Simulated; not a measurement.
## Charge state +1 of Na_Mg in MgO (Fm-3m)

How does the lattice of MgO (Fm-3m) respond to Na_Mg at charge +1, and which states lie at the filling edge? The model is a cell of 54 host atoms with 1 Mg taken out and 1 Na put in.

Program: an electronic-structure code. Level of theory: plane-wave PAW DFT, r2SCAN; relaxation and single points of a defect supercell at fixed charge in a uniform background. Results are calculated unless marked as measured.

### 1. The starting structure

The cell holds 54 atoms: 26 Mg, 27 O and 1 Na. Cell: a = 8.925 Å, b = 8.925 Å, c = 8.925 Å, α = 60.0°, β = 60.0°, γ = 60.0°. It derives from MgO (space group Fm-3m). Nearest the centre at fractional (0.667, 0.667, 0.333): Na51 at 0.00 Å, O28 at 2.10 Å, O44 at 2.10 Å, O32 at 2.10 Å, O34 at 2.10 Å, O46 at 2.10 Å, O50 at 2.10 Å, Mg9 at 2.98 Å. The cell carries charge +1.

The host's dielectric constants go in as inputs: 3.24 for the electrons alone, 10.37 with the ions, from a response run on this crystal (DFPT, PBEsol) at that run's own cell.

The cell's shortest repeat is 8.9 Å.

### 2. Relaxing the atoms, r2SCAN

Each atom starts 0.05 Å or so off its site in a random direction: a symmetric start keeps its symmetry, and would miss off-centre moves and Jahn–Teller distortions. Forces are taken at one point at (¼, ¼, ¼). The cell holds 1 electron fewer than the neutral one, with a uniform background that keeps it neutral on the whole.

A first try with fixed occupations did not converge (100 cycles in all, 70 s). This run has a Fermi–Dirac width of 0.01 eV.

Input file qp1.relax_smeared/input.yaml:

```yaml
crystal:
  lattice:
    - [0.0, 6.31124291, 6.31124291]
    - [6.31124291, 0.0, 6.31124291]
    - [6.31124291, 6.31124291, 0.0]
  atoms:
    - { symbol: Mg, position: [0.0, 0.0, 0.0] }
    - { symbol: O, position: [0.16666667, 0.16666667, 0.16666667] }
    - { symbol: Mg, position: [0.0, 0.0, 0.33333333] }
    - { symbol: O, position: [0.16666667, 0.16666667, 0.5] }
    - { symbol: Mg, position: [0.0, 0.0, 0.66666667] }
    - { symbol: O, position: [0.16666667, 0.16666667, 0.83333333] }
    - { symbol: Mg, position: [0.0, 0.33333333, 0.0] }
    - { symbol: O, position: [0.16666667, 0.5, 0.16666667] }
    - { symbol: Mg, position: [0.0, 0.33333333, 0.33333333] }
    - { symbol: O, position: [0.16666667, 0.5, 0.5] }
    - { symbol: Mg, position: [0.0, 0.33333333, 0.66666667] }
    - { symbol: O, position: [0.16666667, 0.5, 0.83333333] }
    - { symbol: Mg, position: [0.0, 0.66666667, 0.0] }
    - { symbol: O, position: [0.16666667, 0.83333333, 0.16666667] }
    - { symbol: Mg, position: [0.0, 0.66666667, 0.33333333] }
    - { symbol: O, position: [0.16666667, 0.83333333, 0.5] }
    - { symbol: Mg, position: [0.0, 0.66666667, 0.66666667] }
    - { symbol: O, position: [0.16666667, 0.83333333, 0.83333333] }
    - { symbol: Mg, position: [0.33333333, 0.0, 0.0] }
    - { symbol: O, position: [0.5, 0.16666667, 0.16666667] }
    - { symbol: Mg, position: [0.33333333, 0.0, 0.33333333] }
    - { symbol: O, position: [0.5, 0.16666667, 0.5] }
    - { symbol: Mg, position: [0.33333333, 0.0, 0.66666667] }
    - { symbol: O, position: [0.5, 0.16666667, 0.83333333] }
    - { symbol: Mg, position: [0.33333333, 0.33333333, 0.0] }
    - { symbol: O, position: [0.5, 0.5, 0.16666667] }
    - { symbol: Mg, position: [0.33333333, 0.33333333, 0.33333333] }
    - { symbol: O, position: [0.5, 0.5, 0.5] }
    - { symbol: Mg, position: [0.33333333, 0.33333333, 0.66666667] }
    - { symbol: O, position: [0.5, 0.5, 0.83333333] }
    - { symbol: Mg, position: [0.33333333, 0.66666667, 0.0] }
    - { symbol: O, position: [0.5, 0.83333333, 0.16666667] }
    - { symbol: Mg, position: [0.33333333, 0.66666667, 0.33333333] }
    - { symbol: O, position: [0.5, 0.83333333, 0.5] }
    - { symbol: Mg, position: [0.33333333, 0.66666667, 0.66666667] }
    - { symbol: O, position: [0.5, 0.83333333, 0.83333333] }
    - { symbol: Mg, position: [0.66666667, 0.0, 0.0] }
    - { symbol: O, position: [0.83333333, 0.16666667, 0.16666667] }
    - { symbol: Mg, position: [0.66666667, 0.0, 0.33333333] }
    - { symbol: O, position: [0.83333333, 0.16666667, 0.5] }
    - { symbol: Mg, position: [0.66666667, 0.0, 0.66666667] }
    - { symbol: O, position: [0.83333333, 0.16666667, 0.83333333] }
    - { symbol: Mg, position: [0.66666667, 0.33333333, 0.0] }
    - { symbol: O, position: [0.83333333, 0.5, 0.16666667] }
    - { symbol: Mg, position: [0.66666667, 0.33333333, 0.33333333] }
    - { symbol: O, position: [0.83333333, 0.5, 0.5] }
    - { symbol: Mg, position: [0.66666667, 0.33333333, 0.66666667] }
    - { symbol: O, position: [0.83333333, 0.5, 0.83333333] }
    - { symbol: Mg, position: [0.66666667, 0.66666667, 0.0] }
    - { symbol: O, position: [0.83333333, 0.83333333, 0.16666667] }
    - { symbol: Na, position: [0.66666667, 0.66666667, 0.33333333] }
    - { symbol: O, position: [0.83333333, 0.83333333, 0.5] }
    - { symbol: Mg, position: [0.66666667, 0.66666667, 0.66666667] }
    - { symbol: O, position: [0.83333333, 0.83333333, 0.83333333] }
  host:
    repeats: [3, 3, 3]
    atoms:
      - { symbol: Mg, position: [0.0, 0.0, 0.0] }
      - { symbol: O, position: [0.5, 0.5, 0.5] }
total_charge: 1
basis:
  ecutwfc: 500
  xc_grid: 2
hamiltonian:
  xc: r2scan
  pseudopotentials: { kind: paw, paw: { folder: soft_1 } }
kpoints:
  mp_grid: { grid: [1, 1, 1], shift: [0.25, 0.25, 0.25] }
scf:
  occupations: { method: fermi_dirac, width: 0.01 }
  max_iter: 100
output:
  forces: true
  charged_corrections:
    epsilon: 3.24
    static_epsilon: 10.37
    defect_position: [0.666667, 0.666667, 0.333333]
relax:
  f_tol: 0.02
  max_steps: 80
  random_displacement: { amplitude: 0.05, seed: 9256 }
checkpoint:
  write: "../qp1.relax_smeared.run"
  compress: false
  write_wavefunctions: true
  write_every: 100000
```

Started as:

```
$ dft run input.yaml --threads 4 --pin off --max-ram 7536MiB --backend cpu --events-out ev --progress --plain --runs-dir out
```

Numbers of over 12 decimals in the logs are rounded to 6 here.

Output:

```text
[... repeated set-up lines and file paths are left out, and long positions are rounded to six places ...]
Engine: dft, x86_64-unknown-linux-gnu
Pseudopotentials: kind: paw
Pseudopotential: Mg, paw, valence charge 10, recommended cutoff 500 eV (meta_gga), soft_1/Mg.paw
Pseudopotential: O, paw, valence charge 6, recommended cutoff 500 eV (meta_gga), soft_1/O.paw
Pseudopotential: Na, paw, valence charge 9, recommended cutoff 500 eV (meta_gga), soft_1/Na.paw
Functional definition: r2SCAN
  parameter k0 = 0.174
  parameter k1 = 0.065
  parameter a1 = 4.9479
  exchange = r2scan_x(k0 = k0, k1 = k1, a1 = a1)
  correlation = r2scan_c
Crystal: 54 atoms, lattice volume = 502.776 Å³
Basis set: ecut = 500 eV, 12675 PW (Γ), exchange–correlation on 144×144×144 points (8 copies of the dense FFT grid, shifted against one another)
Bands: 269, of which v1, the nominal top of the filled ones, is band 215 counted from 1 (214 counted from 0)
Symmetry: 1 space group operations
k-points: 1
Non-local potential: Mg, projectors of the file, l = 0: 3, l = 1: 2, l = 2: 1
Non-local potential: O, projectors of the file, l = 0: 2, l = 1: 2, l = 2: 1
Non-local potential: Na, projectors of the file, l = 0: 3, l = 1: 2, l = 2: 1
PAW form: soft (Blöchl's): semilocal exchange-correlation on the pseudo side does not see the compensation charge
PAW frozen core: Mg, regenerated for the run's functional (the file was generated under x = pbe(κ = 0.804, μ = 0.219515), c = pbe(β = 0.066725))
PAW frozen core: O, regenerated for the run's functional (the file was generated under x = pbe(κ = 0.804, μ = 0.219515), c = pbe(β = 0.066725))
PAW frozen core: Na, regenerated for the run's functional (the file was generated under x = pbe(κ = 0.804, μ = 0.219515), c = pbe(β = 0.066725))
PAW one-centre angular grid: Mg, 302 points (default); XC on 224 Gauss nodes
PAW one-centre angular grid: O, 302 points (default); XC on 160 Gauss nodes
PAW one-centre angular grid: Na, 302 points (default); XC on 317 of its mesh's 2451 points in the sphere
Initial density: superposition of atomic densities (chi_scale 0.1, normalization cell, long waves kept (reshape's long-wave potential 0.05 eV rms))
Initial wavefunctions: pseudopotential atomic-orbital guess
Functional: x = r2scan, c = r2scan; τ floored in thin density (d = 2e-4 eV/Å³)
SCF iter   1: F=—  HF=-67007.772515 eV  |F-HF|=—  |Δ(HF+E_count)|=         —  Δρ=8.69e-2  dr2=2.21e1  dr2_τ=1.73e0  ethr=3.10e-3  ⟨swp⟩=6.0  Hψ=988  notcnv=0  defer=7
preconditioner: auto → Kerker (q_TF=auto, 2.658 Å⁻¹)  [metal: Δε(μ)=0.016 eV  Ē_g=16.756 eV  σ=0.010 eV  W_gap=0.39  n_scr=168 (ndim 8)  ℏωp=24.2 eV  f_vac=0.000  D(μ)=84.82/eV (n_scr^D=1458)]
SCF iter   2: F=—  HF=-67012.919305 eV  |F-HF|=—  |Δ(HF+E_count)|=    5.15e0  Δρ=4.77e-2  dr2=8.00e0  dr2_τ=3.26e-1  ethr=3.10e-3  ⟨swp⟩=2.0  Hψ=509  notcnv=0  defer=44
SCF iter   3: F=—  HF=-67016.974506 eV  |F-HF|=—  |Δ(HF+E_count)|=    4.06e0  Δρ=2.49e-2  dr2=3.98e0  dr2_τ=2.48e-1  ethr=1.86e-3  ⟨swp⟩=3.0  Hψ=450  notcnv=0  defer=44
SCF iter   4: F=—  HF=-67017.183475 eV  |F-HF|=—  |Δ(HF+E_count)|=   2.09e-1  Δρ=1.38e-2  dr2=9.33e-1  dr2_τ=8.29e-2  ethr=9.27e-4  ⟨swp⟩=3.0  Hψ=342  notcnv=0  defer=44
SCF iter   5: F=—  HF=-67017.169803 eV  |F-HF|=—  |Δ(HF+E_count)|=   1.37e-2  Δρ=6.03e-3  dr2=2.20e-1  dr2_τ=8.13e-3  ethr=2.17e-4  ⟨swp⟩=2.0  Hψ=319  notcnv=0  defer=44
SCF iter   6: F=—  HF=-67017.168564 eV  |F-HF|=—  |Δ(HF+E_count)|=   1.24e-3  Δρ=4.87e-3  dr2=1.92e-1  dr2_τ=8.33e-3  ethr=5.12e-5  ⟨swp⟩=2.0  Hψ=323  notcnv=0  defer=44
SCF iter   7: F=—  HF=-67017.156510 eV  |F-HF|=—  |Δ(HF+E_count)|=   1.21e-2  Δρ=2.42e-3  dr2=5.50e-2  dr2_τ=2.48e-3  ethr=4.47e-5  ⟨swp⟩=2.0  Hψ=278  notcnv=0  defer=44
SCF iter   8: F=—  HF=-67017.151269 eV  |F-HF|=—  |Δ(HF+E_count)|=   5.24e-3  Δρ=1.68e-3  dr2=1.95e-2  dr2_τ=8.85e-4  ethr=1.28e-5  ⟨swp⟩=2.0  Hψ=318  notcnv=0  defer=44
SCF iter   9: F=—  HF=-67017.148829 eV  |F-HF|=—  |Δ(HF+E_count)|=   2.44e-3  Δρ=1.16e-3  dr2=8.72e-3  dr2_τ=3.75e-4  ethr=4.54e-6  ⟨swp⟩=2.0  Hψ=320  notcnv=0  defer=44
SCF iter  10: F=—  HF=-67017.148520 eV  |F-HF|=—  |Δ(HF+E_count)|=   3.09e-4  Δρ=5.85e-4  dr2=2.45e-3  dr2_τ=1.16e-4  ethr=2.03e-6  ⟨swp⟩=2.0  Hψ=321  notcnv=0  defer=44
SCF iter  11: F=—  HF=-67017.148299 eV  |F-HF|=—  |Δ(HF+E_count)|=   2.21e-4  Δρ=4.41e-4  dr2=9.95e-4  dr2_τ=7.08e-5  ethr=5.70e-7  ⟨swp⟩=2.0  Hψ=320  notcnv=0  defer=44
SCF iter  12: F=—  HF=-67017.148248 eV  |F-HF|=—  |Δ(HF+E_count)|=   5.07e-5  Δρ=1.67e-4  dr2=1.94e-4  dr2_τ=1.13e-5  ethr=2.31e-7  ⟨swp⟩=2.0  Hψ=306  notcnv=0  defer=44
SCF iter  13: F=—  HF=-67017.148254 eV  |F-HF|=—  |Δ(HF+E_count)|=   6.40e-6  Δρ=6.77e-5  dr2=5.18e-5  dr2_τ=1.13e-6  ethr=4.52e-8  ⟨swp⟩=2.0  Hψ=267  notcnv=0  defer=44
SCF iter  14: F=—  HF=-67017.148253 eV  |F-HF|=—  |Δ(HF+E_count)|=   1.52e-6  Δρ=6.97e-5  dr2=3.07e-5  dr2_τ=1.68e-6  ethr=1.21e-8  ⟨swp⟩=2.0  Hψ=304  notcnv=0  defer=44
SCF iter  15: F=—  HF=-67017.148249 eV  |F-HF|=—  |Δ(HF+E_count)|=   4.17e-6  Δρ=4.73e-5  dr2=1.88e-5  dr2_τ=9.39e-7  ethr=7.13e-9  ⟨swp⟩=2.0  Hψ=313  notcnv=0  defer=44
SCF iter  16: F=—  HF=-67017.148248 eV  |F-HF|=—  |Δ(HF+E_count)|=   1.11e-6  Δρ=4.06e-5  dr2=1.21e-5  dr2_τ=7.49e-7  ethr=4.37e-9  ⟨swp⟩=2.0  Hψ=309  notcnv=0  defer=44
SCF iter  17: F=-67017.148245 eV  HF=-67017.148247 eV  |F-HF|=1.55e-6  |Δ(HF+E_count)|=   8.86e-7  Δρ=1.74e-5  dr2=2.50e-6  dr2_τ=1.07e-7  ethr=2.33e-9  ⟨swp⟩=3.0  Hψ=599  notcnv=0
SCF 1 converged in 17 iterations: F = -67017.148245 eV  dr2 = 2.50e-6
  greatest PAW one-centre occupation: 1.002 electrons in one spin orbital (limit 2), on the Na atom at site 50 (counted from 0), in its partial waves of l = 0
relax step   1: F+E_penalty+E_count = -67017.14824522 eV  Δ(F+E_penalty+E_count) = +0.000e0 eV  max|allowed force component| = 2.237e0 eV/Å  Δτ_max = 0.0000 Å  (17 SCF iters, dr2 threshold 1.00e-5 eV, accepted)
[... the SCF cycles and remarks between the steps are left out from here to the last step ...]
relax step   2: F+E_penalty+E_count = -67018.17112772 eV  Δ(F+E_penalty+E_count) = -1.023e0 eV  max|allowed force component| = 1.167e0 eV/Å  Δτ_max = 0.0922 Å  (9 SCF iters, dr2 threshold 1.00e-4 eV, accepted)
relax step   3: F+E_penalty+E_count = -67018.57672011 eV  Δ(F+E_penalty+E_count) = -4.056e-1 eV  max|allowed force component| = 8.319e-2 eV/Å  Δτ_max = 0.0730 Å  (9 SCF iters, dr2 threshold 8.52e-5 eV, accepted)
relax step   4: F+E_penalty+E_count = -67018.57852113 eV  Δ(F+E_penalty+E_count) = -1.801e-3 eV  max|allowed force component| = 2.809e-2 eV/Å  Δτ_max = 0.0066 Å  (10 SCF iters, dr2 threshold 4.32e-7 eV, accepted)
SCF iter   1: F=—  HF=-67018.578547 eV  |F-HF|=—  |Δ(HF+E_count)|=         —  Δρ=6.24e-4  dr2=2.79e-3  dr2_τ=7.73e-4  ethr=1.76e-6  ⟨swp⟩=5.0  Hψ=536  notcnv=0  defer=44
SCF iter   2: F=—  HF=-67018.578409 eV  |F-HF|=—  |Δ(HF+E_count)|=   1.39e-4  Δρ=3.39e-4  dr2=4.37e-4  dr2_τ=9.53e-5  ethr=6.49e-7  ⟨swp⟩=1.0  Hψ=310  notcnv=0  defer=44
SCF iter   3: F=—  HF=-67018.578395 eV  |F-HF|=—  |Δ(HF+E_count)|=   1.31e-5  Δρ=1.65e-4  dr2=2.44e-4  dr2_τ=9.77e-6  ethr=1.02e-7  ⟨swp⟩=2.0  Hψ=307  notcnv=0  defer=44
SCF iter   4: F=—  HF=-67018.578383 eV  |F-HF|=—  |Δ(HF+E_count)|=   1.23e-5  Δρ=1.51e-4  dr2=2.18e-4  dr2_τ=9.95e-6  ethr=5.68e-8  ⟨swp⟩=2.0  Hψ=226  notcnv=0  defer=44
SCF iter   5: F=—  HF=-67018.578378 eV  |F-HF|=—  |Δ(HF+E_count)|=   5.16e-6  Δρ=3.91e-5  dr2=3.35e-5  dr2_τ=2.56e-7  ethr=5.07e-8  ⟨swp⟩=1.0  Hψ=225  notcnv=0  defer=44
SCF iter   6: F=—  HF=-67018.578950 eV  |F-HF|=—  |Δ(HF+E_count)|=   5.72e-4  Δρ=2.72e-5  dr2=8.51e-6  dr2_τ=2.94e-7  ethr=7.79e-9  ⟨swp⟩=1.0  Hψ=225  notcnv=0  defer=44
SCF iter   7: F=—  HF=-67018.578949 eV  |F-HF|=—  |Δ(HF+E_count)|=   9.98e-7  Δρ=1.33e-5  dr2=1.56e-6  dr2_τ=7.67e-8  ethr=1.98e-9  ⟨swp⟩=2.0  Hψ=301  notcnv=0  defer=44
SCF iter   8: F=—  HF=-67018.578948 eV  |F-HF|=—  |Δ(HF+E_count)|=   7.32e-8  Δρ=8.19e-6  dr2=3.74e-7  dr2_τ=1.74e-8  ethr=3.64e-10  ⟨swp⟩=2.0  Hψ=255  notcnv=0  defer=44
SCF iter   9: F=—  HF=-67018.578949 eV  |F-HF|=—  |Δ(HF+E_count)|=   9.58e-9  Δρ=5.22e-6  dr2=1.37e-7  dr2_τ=8.28e-9  ethr=8.71e-11  ⟨swp⟩=2.0  Hψ=311  notcnv=0  defer=44
SCF iter  10: F=-67018.578948 eV  HF=-67018.578948 eV  |F-HF|=1.24e-8  |Δ(HF+E_count)|=   1.31e-8  Δρ=1.32e-6  dr2=1.99e-8  dr2_τ=8.57e-10  ethr=2.33e-11  ⟨swp⟩=3.0  Hψ=678  notcnv=0
SCF 5 converged in 10 iterations: F = -67018.578948 eV  dr2 = 1.99e-8
relax step   5: F+E_penalty+E_count = -67018.57894847 eV  Δ(F+E_penalty+E_count) = -4.273e-4 eV  max|allowed force component| = 5.204e-3 eV/Å  Δτ_max = 0.0032 Å  (10 SCF iters, accepted)
NSCF: frozen V_eff on 1 k-points
the band table was solved once a step of the walk had ended and its energy, with any forces and stress, was formed, with the checks that follow a solve (1023 applications of the Hamiltonian). They found nothing against the state; [...]
iter 1 solved again at ethr=4.67e-12 eV; its pass at ethr=3.10e-3 eV (dr2=2.01e-8 eV) is discarded
SCF iter   1: F=—  HF=-67018.578948 eV  |F-HF|=—  |Δ(HF+E_count)|=         —  Δρ=1.32e-6  dr2=1.98e-8  dr2_τ=8.56e-10  ethr=4.67e-12  ⟨swp⟩=1.0  Hψ=749  notcnv=0
SCF iter   2: F=-67018.578948 eV  HF=-67018.578948 eV  |F-HF|=6.42e-9  |Δ(HF+E_count)|=  2.04e-10  Δρ=7.79e-7  dr2=1.04e-8  dr2_τ=2.01e-10  ethr=4.61e-12  ⟨swp⟩=2.0  Hψ=489  notcnv=0
SCF 6 converged in 2 iterations: F = -67018.578948 eV  dr2 = 1.04e-8
NSCF: frozen V_eff on 1 k-points
the band table was solved once a step of the walk had ended and its energy, with any forces and stress, was formed, with the checks that follow a solve (785 applications of the Hamiltonian). They found nothing against the state; [...]
SCF converged after 2 iterations
Free energy (F): -67018.578948 eV
Harris-Foulkes:  -67018.578948 eV  (|F-HF|=6.42e-9)
Internal energy: -67018.551223 eV  (E = F + TS)
E sigma→0 (E₀):  -67018.565086 eV
Entropy (-TS):   -0.027726 eV (-0.513 meV/atom)
Fermi energy:    7.517030 eV
--- Per-component energies (eV) ---
  E_band       = -8328.271429
  E_kinetic    = 6629.113549
  E_local      = -45553.837803  (includes V_loc(G=0)·N_el)
  E_nonlocal   = 6745.991011
  E_hartree    = 15138.544176
  E_xc         = -2662.016344
  E_vxc        = -3837.204016  (∫ρ·V_xc dr)
  E_paw        = -12660.585545  (= ΣΔE_a)
  E_vpaw       = -2836.177702  (= ΣTr[D̂ρ^β])
  E_aug_tail   = 0.007606  (compensation charges beyond the density's cutoff)
  E_vtau       = 246.747521  (kinetic-family band-sum trace: ∫τ·v_τ [+ j·A + Jᵃ·Aᵃ] dr)
  E_ewald      = -34654.197785
  E_core_change = -1.570087  (= ΣΔE_core)
  E_smearing   = -0.027726  (= −TS)
  E_closure    = 0.000000  (closes the sum)
  E_deformation_potential = 18.310815  (in the stress; not in F)
  Σ components = -67018.578948   (vs F -67018.578948, Δ=0.00e0)
--- Forces (eV/Å), atoms counted from 1 ---
  atom   1  Mg     0.00092530     0.00005250     0.00009751
  atom   2  O      0.00116160    -0.00007946    -0.00199882
  [... 25 atoms left out ...]
  atom  28  O     -0.00382770    -0.00163314     0.00078341
  [... 3 atoms left out ...]
  atom  32  O      0.00073709    -0.00017474    -0.00345603
  [... 1 atom left out ...]
  atom  34  O      0.00117255     0.00063595     0.00402129
  atom  35  Mg     0.00057007    -0.00000373    -0.00060059
  [... 8 atoms left out ...]
  atom  44  O      0.00238660     0.00044807    -0.00489063
  [... 1 atom left out ...]
  atom  46  O      0.00060525     0.00144458     0.00353040
  atom  47  Mg     0.00094983    -0.00090231     0.00005006
  [... 2 atoms left out ...]
  atom  50  O      0.00506854     0.00468703    -0.00137250
  atom  51  Na    -0.00174104    -0.00142724     0.00088472
  [... 1 atom left out ...]
  atom  53  Mg    -0.00001277    -0.00064862    -0.00059047
  [... 1 atom left out ...]
  max |Σ_I F_I| component: 2.23e-2 eV/Å
--- Charged-cell corrections in eV (Makov–Payne, q = +1.000 e, ε = 10.370) ---
  F (periodic)     = -67018.578948  (uncorrected; the corrections below are reported, never added to it)
  E_corr1          = +0.252188  (monopole, q²α_M/2εL)
  F Makov-Payne    = -67018.326760  (F + E_corr1; no measured alignment; for a localised charge, not one spread in a band: unchecked)
  no potential alignment in this run, which stands beside a crystal: run the host's input off dft write-host-input, and read the two finished runs by dft place-levels (neither reads a slab, a wire or a sheet, whose cell leaves a vacuum)
--- Band table (eV) ---
  k-point 0: bands = ["-67.3480", "-67.3478", "-67.3457", "-67.3456", [... 261 left out ...] "21.1801", "21.1809", "21.3442", "21.4481"]
--- Relaxed structure (5 steps of the walk, 5 accepted, 0 SCFs on fresh bases) ---
  F+E_penalty+E_count = -67018.57894847 eV   max|allowed force component| = 5.204e-3 eV/Å
  atoms:
    - { symbol: Mg, position: [0.000947, 0.001563, -0.000542] }
    - { symbol: O, position: [0.166611, 0.167223, 0.166752] }
    [... 25 atoms left out ...]
    - { symbol: O, position: [0.491635, 0.492301, 0.508502] }
    [... 3 atoms left out ...]
    - { symbol: O, position: [0.491695, 0.842292, 0.158440] }
    [... 1 atom left out ...]
    - { symbol: O, position: [0.491436, 0.842080, 0.508298] }
    - { symbol: Mg, position: [0.335053, 0.667200, 0.664871] }
    [... 8 atoms left out ...]
    - { symbol: O, position: [0.841695, 0.492316, 0.158408] }
    [... 1 atom left out ...]
    - { symbol: O, position: [0.841434, 0.492084, 0.508287] }
    - { symbol: Mg, position: [0.666566, 0.335679, 0.664872] }
    [... 2 atoms left out ...]
    - { symbol: O, position: [0.841483, 0.842104, 0.158204] }
    - { symbol: Na, position: [0.666553, 0.667198, 0.333398] }
    [... 1 atom left out ...]
    - { symbol: Mg, position: [0.666513, 0.667153, 0.665426] }
    [... 1 atom left out ...]
```

Elapsed: 76 s, on 4 threads of Intel Xeon Platinum 8375C at 2.90GHz (Ice Lake), shared host; peak memory 1.6 GiB.

The steps of the relaxation:

| step | energy less that of the first step (eV) | largest force component (eV/Å) |
| --- | --- | --- |
| 1 | 0.0000 | 2.2368 |
| 2 | -1.0229 | 1.1674 |
| 3 | -1.4285 | 0.0832 |
| 4 | -1.4303 | 0.0281 |
| 5 | -1.4307 | 0.0052 |

The atoms that moved most (Å, from the sites as typed, ahead of the random displacement, the mean shift of all atoms taken out):

| atom | dx | dy | dz | length |
| --- | --- | --- | --- | --- |
| O44 | -0.104 | 0.001 | 0.002 | 0.104 |
| O50 | -0.002 | -0.002 | 0.104 | 0.104 |
| O34 | 0.104 | -0.001 | -0.002 | 0.104 |
| O28 | 0.002 | 0.001 | -0.104 | 0.104 |
| O46 | -0.001 | 0.104 | -0.001 | 0.104 |
| O32 | 0.001 | -0.104 | 0.001 | 0.104 |
| Mg9 | 0.012 | -0.012 | 0.000 | 0.016 |
| Mg37 | 0.000 | 0.012 | -0.012 | 0.016 |

The largest force component ends at 0.0052 eV/Å, within the tolerance of 0.02 eV/Å. The energy fell by 1.43 eV, counted from the randomly displaced start.

Neighbours of Na51 at the end:

| atom | distance (Å) |
| --- | --- |
| O46 | 2.207 |
| O34 | 2.208 |
| O32 | 2.208 |
| O28 | 2.208 |
| O50 | 2.208 |
| O44 | 2.208 |
| Mg35 | 2.959 |
| Mg47 | 2.959 |
| Mg21 | 2.959 |
| Mg9 | 2.959 |
| Mg37 | 2.959 |
| Mg13 | 2.959 |
| Mg53 | 2.963 |
| Mg15 | 2.963 |
| Mg39 | 2.963 |
| Mg33 | 2.964 |

[end of part 1 of 2]

[Logs are printed without paths, hosts, clocks, repeated set-up lines and the standing remarks that a program may print on its own settings, such as how far it seeks lower states.]

[Hosts, paths, dates, database ids (printed as entryN), source tags and the programs' standing remarks are cut or masked in the printed files.]

[A defect's name tells the site on which it was built; relaxed atoms can leave that site.]

[For some hosts the program warned that the k-mesh of the response run may be too coarse for force constants and the static dielectric constant; such warnings are not shown here.]
